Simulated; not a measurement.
**Surface bands of Re(0001), 13 layers**

Which states of Re(0001), 13 layers live at the surface?

Method: plane-wave DFT, PBE, built-in PAW, in the first sound run; inputs show where later runs differ.

**What experiment says.**

For Re (clean (0001) face, a compiled value), “Anisotropic work function of elemental crystals” (2019, arxiv:1902.07811) quotes earlier work: work function (clean (0001) face, a compiled value) 5.15 eV.

## (1) The starting structure

The cell holds 13 atoms: 13 Re. Cell: a = 2.760 Å, b = 2.760 Å, c = 44.744 Å, α = 90.0°, β = 90.0°, γ = 60.0°. Vacuum lies along c.

Structure file:

```cif
data_structure
_symmetry_space_group_name_H-M 'P 1'
_symmetry_Int_Tables_number 1
_cell_length_a 2.7600
_cell_length_b 2.7600
_cell_length_c 44.7444
_cell_angle_alpha 90.000
_cell_angle_beta 90.000
_cell_angle_gamma 60.000
_cell_volume 295.18
loop_
_atom_site_label
_atom_site_type_symbol
_atom_site_fract_x
_atom_site_fract_y
_atom_site_fract_z
_atom_site_occupancy
Re1 Re 0.00000 0.00000 0.20114 1
Re2 Re 0.66667 0.66667 0.25095 1
Re3 Re 0.00000 0.00000 0.30076 1
Re4 Re 0.66667 0.66667 0.35057 1
Re5 Re 0.00000 0.00000 0.40038 1
Re6 Re 0.66667 0.66667 0.45019 1
Re7 Re 0.00000 0.00000 0.50000 1
Re8 Re 0.66667 0.66667 0.54981 1
Re9 Re 0.00000 0.00000 0.59962 1
Re10 Re 0.66667 0.66667 0.64943 1
Re11 Re 0.00000 0.00000 0.69924 1
Re12 Re 0.66667 0.66667 0.74905 1
Re13 Re 0.00000 0.00000 0.79886 1
```

## (2) Relaxing the slab

The structure is relaxed first, because levels and dipoles at a surface follow the positions of the outer atoms.

input.yaml reads:

```yaml
crystal:
  lattice:
    - [2.76, 0.0, 0.0]
    - [1.38, 2.3902301144, 0.0]
    - [0.0, 0.0, 44.7444]
  atoms:
    - { symbol: Re, position: [0.0, 0.0, 0.2011424893] }
    - { symbol: Re, position: [0.6666666667, 0.6666666667, 0.2509520744] }
    - { symbol: Re, position: [0.0, 0.0, 0.3007616596] }
    - { symbol: Re, position: [0.6666666667, 0.6666666667, 0.3505712447] }
    - { symbol: Re, position: [0.0, 0.0, 0.4003808298] }
    - { symbol: Re, position: [0.6666666667, 0.6666666667, 0.4501904149] }
    - { symbol: Re, position: [0.0, 0.0, 0.5] }
    - { symbol: Re, position: [0.6666666667, 0.6666666667, 0.5498095851] }
    - { symbol: Re, position: [0.0, 0.0, 0.5996191702] }
    - { symbol: Re, position: [0.6666666667, 0.6666666667, 0.6494287553] }
    - { symbol: Re, position: [0.0, 0.0, 0.6992383404] }
    - { symbol: Re, position: [0.6666666667, 0.6666666667, 0.7490479256] }
    - { symbol: Re, position: [0.0, 0.0, 0.7988575107] }
kpoints:
  mp_grid: { grid: [18, 18, 1] }
hamiltonian:
  xc: pbe
scf:
  occupations: { method: fermi_dirac, width: 0.1 }
  convergence: { dr2_threshold: 1.0e-08 }
efield:
  axis: 3
  dipole_correction: true
  ramp_position: 0.97
  ramp_width: 0.06
relax:
  f_tol: 0.01
  max_steps: 60
  constraints: [{ sites: [3, 4, 5, 6, 7, 8, 9] }]
output:
  write_potential: true
  write_density: true
  volumetric_format: npy
```

Command:

```console
dft run input.yaml --threads 4 --pin off --max-ram 12288MiB --backend cpu --events-out ev --progress --plain --runs-dir out
```

Numbers of over 12 decimals in the logs are rounded to 6 here.

Log:

```text
Engine: dft, aarch64-unknown-linux-gnu
Pseudopotentials: kind: paw
Pseudopotential: Re, paw, valence charge 15, recommended cutoff 420 eV (normal), Re.paw
Functional definition: PBE
  parameter kappa = 0.804
  parameter beta = 0.066725
  exchange = pbe_x(kappa = kappa, mu = beta*pi^2/3)
  correlation = pbe_c(beta = beta)
Crystal: 13 atoms, lattice volume = 295.180 Å³
Basis set: ecut = 420 eV, 5783 PW (Γ), exchange–correlation on 40×40×600 points (8 copies of the dense FFT grid, shifted against one another)
Bands: 117, of which v1, the nominal top of the filled ones, is band 98 counted from 1 (97 counted from 0)
Symmetry: 6 space group operations
k-points: 37 of 324 (time reversal used)
Non-local potential: Re, projectors of the file, l = 0: 3, l = 1: 2, l = 2: 2, l = 3: 1
PAW form: soft (Blöchl's): semilocal exchange-correlation on the pseudo side does not see the compensation charge
PAW one-centre angular grid: Re, 590 points (default); XC on 64 Gauss nodes
Initial density: superposition of atomic densities (neutral atoms: chi_scale 0, normalization atom), corrected by the library's trained network
Initial wavefunctions: pseudopotential atomic-orbital guess
Functional: x = pbe(κ = 0.804, μ = 0.219515), c = pbe(β = 0.066725)
SCF iter   1: F=—  HF=-141282.845057 eV  |F-HF|=—  |Δ(HF+E_count)|=         —  Δρ=8.72e-3  dr2=6.93e0  ethr=1.77e-3  p=0.000 e·Å  D=7.61e-13 V/Å  ΔV_dip=-0.00 eV  dr2_dipole=1.33e-8  V_vac-E_F(+/−)=4.96/4.96 eV  ⟨swp⟩=7.5  Hψ=19322  notcnv=0  defer=2
efield: sawtooth ramp at fractional position 0.9700 (set: `efield.ramp_position`, or a place that a band, a saddle search or an elastic batch's reference lends), width 0.0600; the density the first Hamiltonian is built on has a dipole p = 0.000 e·Å; the dipole correction subtracts the counter field D = 7.61e-13 V/Å, which shifts the + side's vacuum level by -0.00 eV against the − side's; the planar-averaged density in the ramp window peaks in size at 2.3e-5 e/Å³
preconditioner: auto → LDOS  [metal: Δε(μ)=0.006 eV  Ē_g=5.322 eV  σ=0.100 eV  W_gap=0.01  n_scr=36 (ndim 8)  ℏωp=20.6 eV  f_vac=0.323  D(μ)=10.97/eV (n_scr^D=36)  β→1.0]
SCF iter   2: F=—  HF=-141282.816635 eV  |F-HF|=—  |Δ(HF+E_count)|=   2.84e-2  Δρ=2.59e-3  dr2=1.63e-1  ethr=1.77e-3  p=-0.000 e·Å  D=-1.84e-6 V/Å  ΔV_dip=0.00 eV  dr2_dipole=3.90e-6  V_vac-E_F(+/−)=4.97/4.97 eV  ⟨swp⟩=1.5  Hψ=5060  notcnv=0  defer=4
SCF iter   3: F=—  HF=-141282.810021 eV  |F-HF|=—  |Δ(HF+E_count)|=   6.61e-3  Δρ=1.33e-3  dr2=2.33e-2  ethr=8.35e-5  p=0.000 e·Å  D=1.57e-6 V/Å  ΔV_dip=-0.00 eV  dr2_dipole=3.45e-8  V_vac-E_F(+/−)=5.05/5.05 eV  ⟨swp⟩=2.5  Hψ=6891  notcnv=0  defer=45
SCF iter   4: F=—  HF=-141282.806281 eV  |F-HF|=—  |Δ(HF+E_count)|=   3.74e-3  Δρ=2.61e-4  dr2=3.86e-4  ethr=1.19e-5  p=0.000 e·Å  D=4.47e-7 V/Å  ΔV_dip=-0.00 eV  dr2_dipole=1.74e-8  V_vac-E_F(+/−)=5.03/5.03 eV  ⟨swp⟩=2.6  Hψ=6959  notcnv=0  defer=45
SCF iter   5: F=—  HF=-141282.806263 eV  |F-HF|=—  |Δ(HF+E_count)|=   1.78e-5  Δρ=9.00e-5  dr2=4.06e-5  ethr=1.98e-7  p=0.000 e·Å  D=2.51e-7 V/Å  ΔV_dip=-0.00 eV  dr2_dipole=1.36e-9  V_vac-E_F(+/−)=5.03/5.03 eV  ⟨swp⟩=3.0  Hψ=8026  notcnv=0  defer=45
SCF iter   6: F=—  HF=-141282.806355 eV  |F-HF|=—  |Δ(HF+E_count)|=   9.21e-5  Δρ=2.77e-5  dr2=1.18e-5  ethr=2.08e-8  p=0.000 e·Å  D=5.55e-8 V/Å  ΔV_dip=-0.00 eV  dr2_dipole=3.68e-12  V_vac-E_F(+/−)=5.03/5.03 eV  ⟨swp⟩=2.2  Hψ=6227  notcnv=0  defer=45
SCF iter   7: F=—  HF=-141282.806300 eV  |F-HF|=—  |Δ(HF+E_count)|=   5.46e-5  Δρ=9.28e-6  dr2=7.59e-7  ethr=6.07e-9  p=-0.000 e·Å  D=-8.13e-11 V/Å  ΔV_dip=0.00 eV  dr2_dipole=2.92e-13  V_vac-E_F(+/−)=5.03/5.03 eV  ⟨swp⟩=2.1  Hψ=6084  notcnv=0  defer=13
SCF iter   8: F=—  HF=-141282.806300 eV  |F-HF|=—  |Δ(HF+E_count)|=   1.87e-7  Δρ=3.11e-6  dr2=6.06e-8  ethr=3.89e-10  p=-0.000 e·Å  D=-7.34e-9 V/Å  ΔV_dip=0.00 eV  dr2_dipole=5.64e-12  V_vac-E_F(+/−)=5.03/5.03 eV  ⟨swp⟩=3.7  Hψ=8609  notcnv=0  defer=13
SCF iter   9: F=-141282.806301 eV  HF=-141282.806301 eV  |F-HF|=1.29e-8  |Δ(HF+E_count)|=   2.52e-8  Δρ=1.17e-6  dr2=4.61e-9  ethr=5.13e-12  p=-0.000 e·Å  D=-1.05e-8 V/Å  ΔV_dip=0.00 eV  dr2_dipole=5.33e-14  V_vac-E_F(+/−)=5.03/5.03 eV  ⟨swp⟩=10.9  Hψ=32076  notcnv=0
SCF 1 converged in 9 iterations: F = -141282.806301 eV  dr2 = 4.61e-9
  greatest PAW one-centre occupation: 1.000 electrons in one spin orbital (limit 2), on the Re atom at site 2 (counted from 0), in its partial waves of l = 0
relax step   1: F+E_penalty+E_count = -141282.80630052 eV  Δ(F+E_penalty+E_count) = +0.000e0 eV  max|allowed force component| = 1.263e0 eV/Å  Δτ_max = 0.0000 Å  (9 SCF iters, accepted)
Initial density: handed on by an earlier stage of this run
Initial wavefunctions: those handed on with the density
SCF iter   1: F=—  HF=-141283.021177 eV  |F-HF|=—  |Δ(HF+E_count)|=         —  Δρ=1.46e-2  dr2=9.32e0  ethr=3.10e-3  p=-0.000 e·Å  D=-1.05e-8 V/Å  ΔV_dip=0.00 eV  dr2_dipole=2.22e-9  V_vac-E_F(+/−)=5.05/5.05 eV  ⟨swp⟩=4.4  Hψ=10251  notcnv=0  defer=27
efield: sawtooth ramp at fractional position 0.9700 (set: `efield.ramp_position`, or a place that a band, a saddle search or an elastic batch's reference lends), width 0.0600; the density the first Hamiltonian is built on has a dipole p = -0.000 e·Å; the dipole correction subtracts the counter field D = -1.05e-8 V/Å, which shifts the + side's vacuum level by +0.00 eV against the − side's; the planar-averaged density in the ramp window peaks in size at 6.0e-7 e/Å³
preconditioner: auto → LDOS  [metal: Δε(μ)=0.016 eV  Ē_g=5.418 eV  σ=0.100 eV  W_gap=0.04  n_scr=36 (ndim 8)  ℏωp=20.6 eV  f_vac=0.330  D(μ)=9.99/eV (n_scr^D=34)  β→1.0]
SCF iter   2: F=—  HF=-141282.902516 eV  |F-HF|=—  |Δ(HF+E_count)|=   1.19e-1  Δρ=9.84e-3  dr2=1.45e0  ethr=3.10e-3  p=0.000 e·Å  D=9.56e-7 V/Å  ΔV_dip=-0.00 eV  dr2_dipole=2.59e-9  V_vac-E_F(+/−)=4.71/4.71 eV  ⟨swp⟩=2.1  Hψ=7061  notcnv=0  defer=101
SCF iter   3: F=—  HF=-141282.708397 eV  |F-HF|=—  |Δ(HF+E_count)|=   1.94e-1  Δρ=1.78e-3  dr2=3.41e-2  ethr=7.44e-4  p=0.000 e·Å  D=4.15e-7 V/Å  ΔV_dip=-0.00 eV  dr2_dipole=2.06e-9  V_vac-E_F(+/−)=4.90/4.90 eV  ⟨swp⟩=2.9  Hψ=7106  notcnv=0  defer=115
SCF iter   4: F=—  HF=-141282.700128 eV  |F-HF|=—  |Δ(HF+E_count)|=   8.27e-3  Δρ=5.50e-4  dr2=2.31e-3  ethr=1.75e-5  p=-0.000 e·Å  D=-2.23e-7 V/Å  ΔV_dip=0.00 eV  dr2_dipole=3.54e-10  V_vac-E_F(+/−)=4.87/4.87 eV  ⟨swp⟩=3.0  Hψ=7857  notcnv=0  defer=115
[...]
SCF 3 converged in 9 iterations: F = -141282.931896 eV  dr2 = 8.37e-9
  greatest PAW one-centre occupation: 1.000 electrons in one spin orbital (limit 2), on the Re atom at site 6 (counted from 0), in its partial waves of l = 0
relax step   3: F+E_penalty+E_count = -141282.93189554 eV  Δ(F+E_penalty+E_count) = -1.256e-1 eV  max|allowed force component| = 2.412e-1 eV/Å  Δτ_max = 0.0740 Å  (9 SCF iters, accepted)
[...]
relax step   4: F+E_penalty+E_count = -141282.93612465 eV  Δ(F+E_penalty+E_count) = -4.229e-3 eV  max|allowed force component| = 6.984e-2 eV/Å  Δτ_max = 0.0220 Å  (8 SCF iters, accepted)
SCF iter   1: F=—  HF=-141282.936851 eV  |F-HF|=—  |Δ(HF+E_count)|=         —  Δρ=5.42e-4  dr2=6.75e-3  ethr=2.21e-5  p=0.000 e·Å  D=8.91e-9 V/Å  ΔV_dip=-0.00 eV  dr2_dipole=6.20e-12  V_vac-E_F(+/−)=4.95/4.95 eV  ⟨swp⟩=2.0  Hψ=6578  notcnv=0  defer=101
efield: sawtooth ramp at fractional position 0.9700 (set: `efield.ramp_position`, or a place that a band, a saddle search or an elastic batch's reference lends), width 0.0600; the density the first Hamiltonian is built on has a dipole p = 0.000 e·Å; the dipole correction subtracts the counter field D = 8.91e-9 V/Å, which shifts the + side's vacuum level by -0.00 eV against the − side's; the planar-averaged density in the ramp window peaks in size at 1.8e-6 e/Å³
preconditioner: auto → LDOS  [metal: Δε(μ)=0.011 eV  Ē_g=5.361 eV  σ=0.100 eV  W_gap=0.03  n_scr=36 (ndim 8)  ℏωp=20.6 eV  f_vac=0.324  D(μ)=10.29/eV (n_scr^D=34)  β→1.0]
SCF iter   2: F=—  HF=-141282.936769 eV  |F-HF|=—  |Δ(HF+E_count)|=   8.21e-5  Δρ=4.06e-4  dr2=2.61e-3  ethr=3.46e-6  p=-0.000 e·Å  D=-1.69e-10 V/Å  ΔV_dip=0.00 eV  dr2_dipole=1.94e-13  V_vac-E_F(+/−)=4.95/4.95 eV  ⟨swp⟩=2.0  Hψ=6390  notcnv=0  defer=104
SCF iter   3: F=—  HF=-141282.936575 eV  |F-HF|=—  |Δ(HF+E_count)|=   1.94e-4  Δρ=1.04e-4  dr2=1.56e-4  ethr=1.34e-6  p=-0.000 e·Å  D=-1.14e-8 V/Å  ΔV_dip=0.00 eV  dr2_dipole=7.37e-13  V_vac-E_F(+/−)=4.95/4.95 eV  ⟨swp⟩=2.0  Hψ=6011  notcnv=0  defer=104
SCF iter   4: F=—  HF=-141282.936541 eV  |F-HF|=—  |Δ(HF+E_count)|=   3.38e-5  Δρ=2.12e-5  dr2=2.92e-6  ethr=7.98e-8  p=-0.000 e·Å  D=-1.50e-8 V/Å  ΔV_dip=0.00 eV  dr2_dipole=1.66e-14  V_vac-E_F(+/−)=4.95/4.95 eV  ⟨swp⟩=3.0  Hψ=7803  notcnv=0  defer=104
SCF iter   5: F=—  HF=-141282.936561 eV  |F-HF|=—  |Δ(HF+E_count)|=   1.93e-5  Δρ=6.80e-6  dr2=1.81e-7  ethr=1.50e-9  p=-0.000 e·Å  D=-1.71e-8 V/Å  ΔV_dip=0.00 eV  dr2_dipole=6.04e-12  V_vac-E_F(+/−)=4.95/4.95 eV  ⟨swp⟩=2.6  Hψ=7801  notcnv=0  defer=104
SCF iter   6: F=—  HF=-141282.936561 eV  |F-HF|=—  |Δ(HF+E_count)|=   1.66e-7  Δρ=1.81e-6  dr2=1.11e-8  ethr=9.29e-11  p=-0.000 e·Å  D=-1.70e-8 V/Å  ΔV_dip=0.00 eV  dr2_dipole=4.21e-12  V_vac-E_F(+/−)=4.95/4.95 eV  ⟨swp⟩=2.1  Hψ=6205  notcnv=0  defer=103
SCF iter   7: F=-141282.936561 eV  HF=-141282.936561 eV  |F-HF|=2.65e-9  |Δ(HF+E_count)|=   2.37e-8  Δρ=6.36e-7  dr2=2.10e-9  ethr=5.13e-12  p=-0.000 e·Å  D=-6.93e-9 V/Å  ΔV_dip=0.00 eV  dr2_dipole=5.50e-14  V_vac-E_F(+/−)=4.95/4.95 eV  ⟨swp⟩=10.3  Hψ=30299  notcnv=0
SCF 5 converged in 7 iterations: F = -141282.936561 eV  dr2 = 2.10e-9
relax step   5: F+E_penalty+E_count = -141282.93656082 eV  Δ(F+E_penalty+E_count) = -4.362e-4 eV  max|allowed force component| = 1.481e-3 eV/Å  Δτ_max = 0.0039 Å  (7 SCF iters, accepted)
NSCF: frozen V_eff on 37 k-points
the band table was solved once a step of the walk had ended and its energy, with any forces and stress, was formed, with the checks that follow a solve (19746 applications of the Hamiltonian). They found nothing against the state; the energy, forces and stress were not computed again (output.eigenvalues in the input reference)
WARN: The output density's exchange-correlation potential varies sharply where the density is thin. Do not read a vacuum level from v_tot or v_xc, or from such a field of the output density. On a cell that repeats whose density bears no net charge and no dipole along the vacuum's axis use v_es (v_loc + v_h of the components); under efield.dipole_correction with no amplitude use v_es + v_field, which holds any externa [...]
SCF converged after 7 iterations
Free energy (F): -141282.936561 eV
Harris-Foulkes:  -141282.936561 eV  (|F-HF|=2.65e-9)
Internal energy: -141282.591945 eV  (E = F + TS)
E sigma→0 (E₀):  -141282.764253 eV
Entropy (-TS):   -0.344616 eV (-26.509 meV/atom)
Fermi energy:    13.849927 eV
Dipole field:    D = -0.000000 V/Å  (p = -0.000000 e·Å, saw-weighted, corrected)
Work function:   Φ+ = 4.9473 eV   Φ− = 4.9473 eV
Levels:          The Fermi level and band energies are counted from a zero that moves with the ramp; work functions are not
--- Per-component energies (eV) ---
  E_band       = -2900.512182
  E_kinetic    = 7032.387423
  E_local      = -494910.191024  (includes V_loc(G=0)·N_el)
  E_nonlocal   = 632.679391
  E_hartree    = 245080.408232
  E_xc         = -5249.966107
  E_vxc        = -3950.691531  (∫ρ·V_xc dr)
  E_paw        = -112567.328897  (= ΣΔE_a)
  E_vpaw       = -1865.532719  (= ΣTr[D̂ρ^β])
  E_aug_tail   = -0.000975  (compensation charges beyond the density's cutoff)
  E_efield     = 0.000000  (sawtooth field / dipole correction)
  E_vefield    = 0.000000  (∫n·V_field dr)
  E_ewald      = 218699.420013
  E_smearing   = -0.344616  (= −TS)
  E_closure    = -0.000000  (closes the sum)
  Σ components = -141282.936561   (vs F -141282.936561, Δ=0.00e0)
--- Forces (eV/Å), atoms counted from 1 ---
  atom   1  Re     0.00000000    -0.00000000     0.00141690
  atom   2  Re     0.00000000     0.00000000    -0.00111515
  atom   3  Re    -0.00000000    -0.00000000     0.00148089
  atom   4  Re    -0.00000000     0.00000000    -0.40142950
  atom   5  Re    -0.00000000    -0.00000000     0.17697261
  atom   6  Re     0.00000000     0.00000000    -0.04911750
  atom   7  Re    -0.00000000    -0.00000000    -0.00000007
  atom   8  Re     0.00000000     0.00000000     0.04911721
  atom   9  Re     0.00000000    -0.00000000    -0.17697184
  atom  10  Re    -0.00000000     0.00000000     0.40142905
  atom  11  Re     0.00000000    -0.00000000    -0.00148067
  atom  12  Re    -0.00000000     0.00000000     0.00111494
  atom  13  Re    -0.00000000    -0.00000000    -0.00141684
  max |Σ_I F_I| component: 2.90e-8 eV/Å
--- Band table (eV; the first three rows and the last of 37) ---
  k-point 0: bands = [... 94 lower, 12.6947, 12.8388, 12.8388, 12.9691, 12.9691, 13.0716, 13.0716, 13.2566, ... 15 higher]
  k-point 1: bands = [... 94 lower, 12.7875, 12.7998, 12.9306, 12.9341, 12.9594, 13.0698, 13.1788, 13.3105, ... 15 higher]
  k-point 2: bands = [... 94 lower, 12.9079, 12.9218, 12.9860, 13.0472, 13.1178, 13.1932, 13.2012, 13.3501, ... 15 higher]
  k-point 36: bands = [... 94 lower, 13.7124, 13.7381, 13.7960, 13.9367, 14.3529, 14.9006, 15.4788, 16.0631, ... 15 higher]
--- Relaxed structure (5 steps of the walk, 4 accepted, 0 SCFs on fresh bases) ---
  F+E_penalty+E_count = -141282.93656082 eV   max|allowed force component| = 1.481e-3 eV/Å
  atoms:
    - { symbol: Re, position: [8.242799830013357e-19, 0, 0.201829] }
    - { symbol: Re, position: [0.666667, 0.666667, 0.249281] }
    - { symbol: Re, position: [1.8859640594066698e-19, 0, 0.300919] }
    - { symbol: Re, position: [0.666667, 0.666667, 0.350571] }
    - { symbol: Re, position: [0.0, 0.0, 0.4003808298] }
    - { symbol: Re, position: [0.666667, 0.666667, 0.4501904149] }
    - { symbol: Re, position: [0.0, 0.0, 0.500000] }
    - { symbol: Re, position: [0.666667, 0.666667, 0.5498095851] }
    - { symbol: Re, position: [0.0, 0.0, 0.599619] }
    - { symbol: Re, position: [0.666667, 0.666667, 0.649429] }
    - { symbol: Re, position: [-1.8859623029664828e-19, 0, 0.699081] }
    - { symbol: Re, position: [0.666667, 0.666667, 0.750719] }
    - { symbol: Re, position: [-8.24278026043589e-19, 0, 0.798171] }
```

Elapsed: 3.6 min, on 4 threads of Arm Neoverse V1, shared host; peak memory 1.5 GiB; 14 min of CPU time.

Relaxation path:

| step | energy less that of the first step (eV) | largest force component (eV/Å) |
| --- | --- | --- |
| 1 | 0.0000 | 1.2634 |
| 2 | 0.1061 | 1.8881 |
| 3 | -0.1256 | 0.2412 |
| 4 | -0.1298 | 0.0698 |
| 5 | -0.1303 | 0.0015 |

Relaxation step 2 was tried and not accepted.

Forces are held to the 6 operations that the run works with; a distortion that breaks them can't arise in this run.

The atoms that moved most (Å):

| atom | dx | dy | dz | length |
| --- | --- | --- | --- | --- |
| Re12 | 0.000 | 0.000 | 0.075 | 0.075 |
| Re2 | 0.000 | 0.000 | -0.075 | 0.075 |
| Re1 | 0.000 | 0.000 | 0.031 | 0.031 |
| Re13 | 0.000 | 0.000 | -0.031 | 0.031 |
| Re3 | 0.000 | 0.000 | 0.007 | 0.007 |
| Re11 | 0.000 | 0.000 | -0.007 | 0.007 |

Numbers from this step:

* energy at zero smearing: -141282.7643 eV
* work function, upper face: 4.947 eV

The relaxation took 5 steps and lowered the energy by 0.13 eV; the largest force on the free atoms ends at 0.0015 eV/Å.

The work function of the upper face is 4.95 eV.

(Part 1 of 3 ends here.)

[Logs are printed without paths, hosts, clocks, repeated set-up lines and the standing remarks that a program may print on its own settings, such as how far it seeks lower states.]

[Hosts, paths, dates, database ids (printed as entryN), source tags and the programs' standing remarks are cut or masked in the printed files.]

[Maps of the electrostatic potential energy from the program leave out the sawtooth potential of an applied field or a dipole correction, so their vacuum need not be flat; planar profiles and work functions include it.]
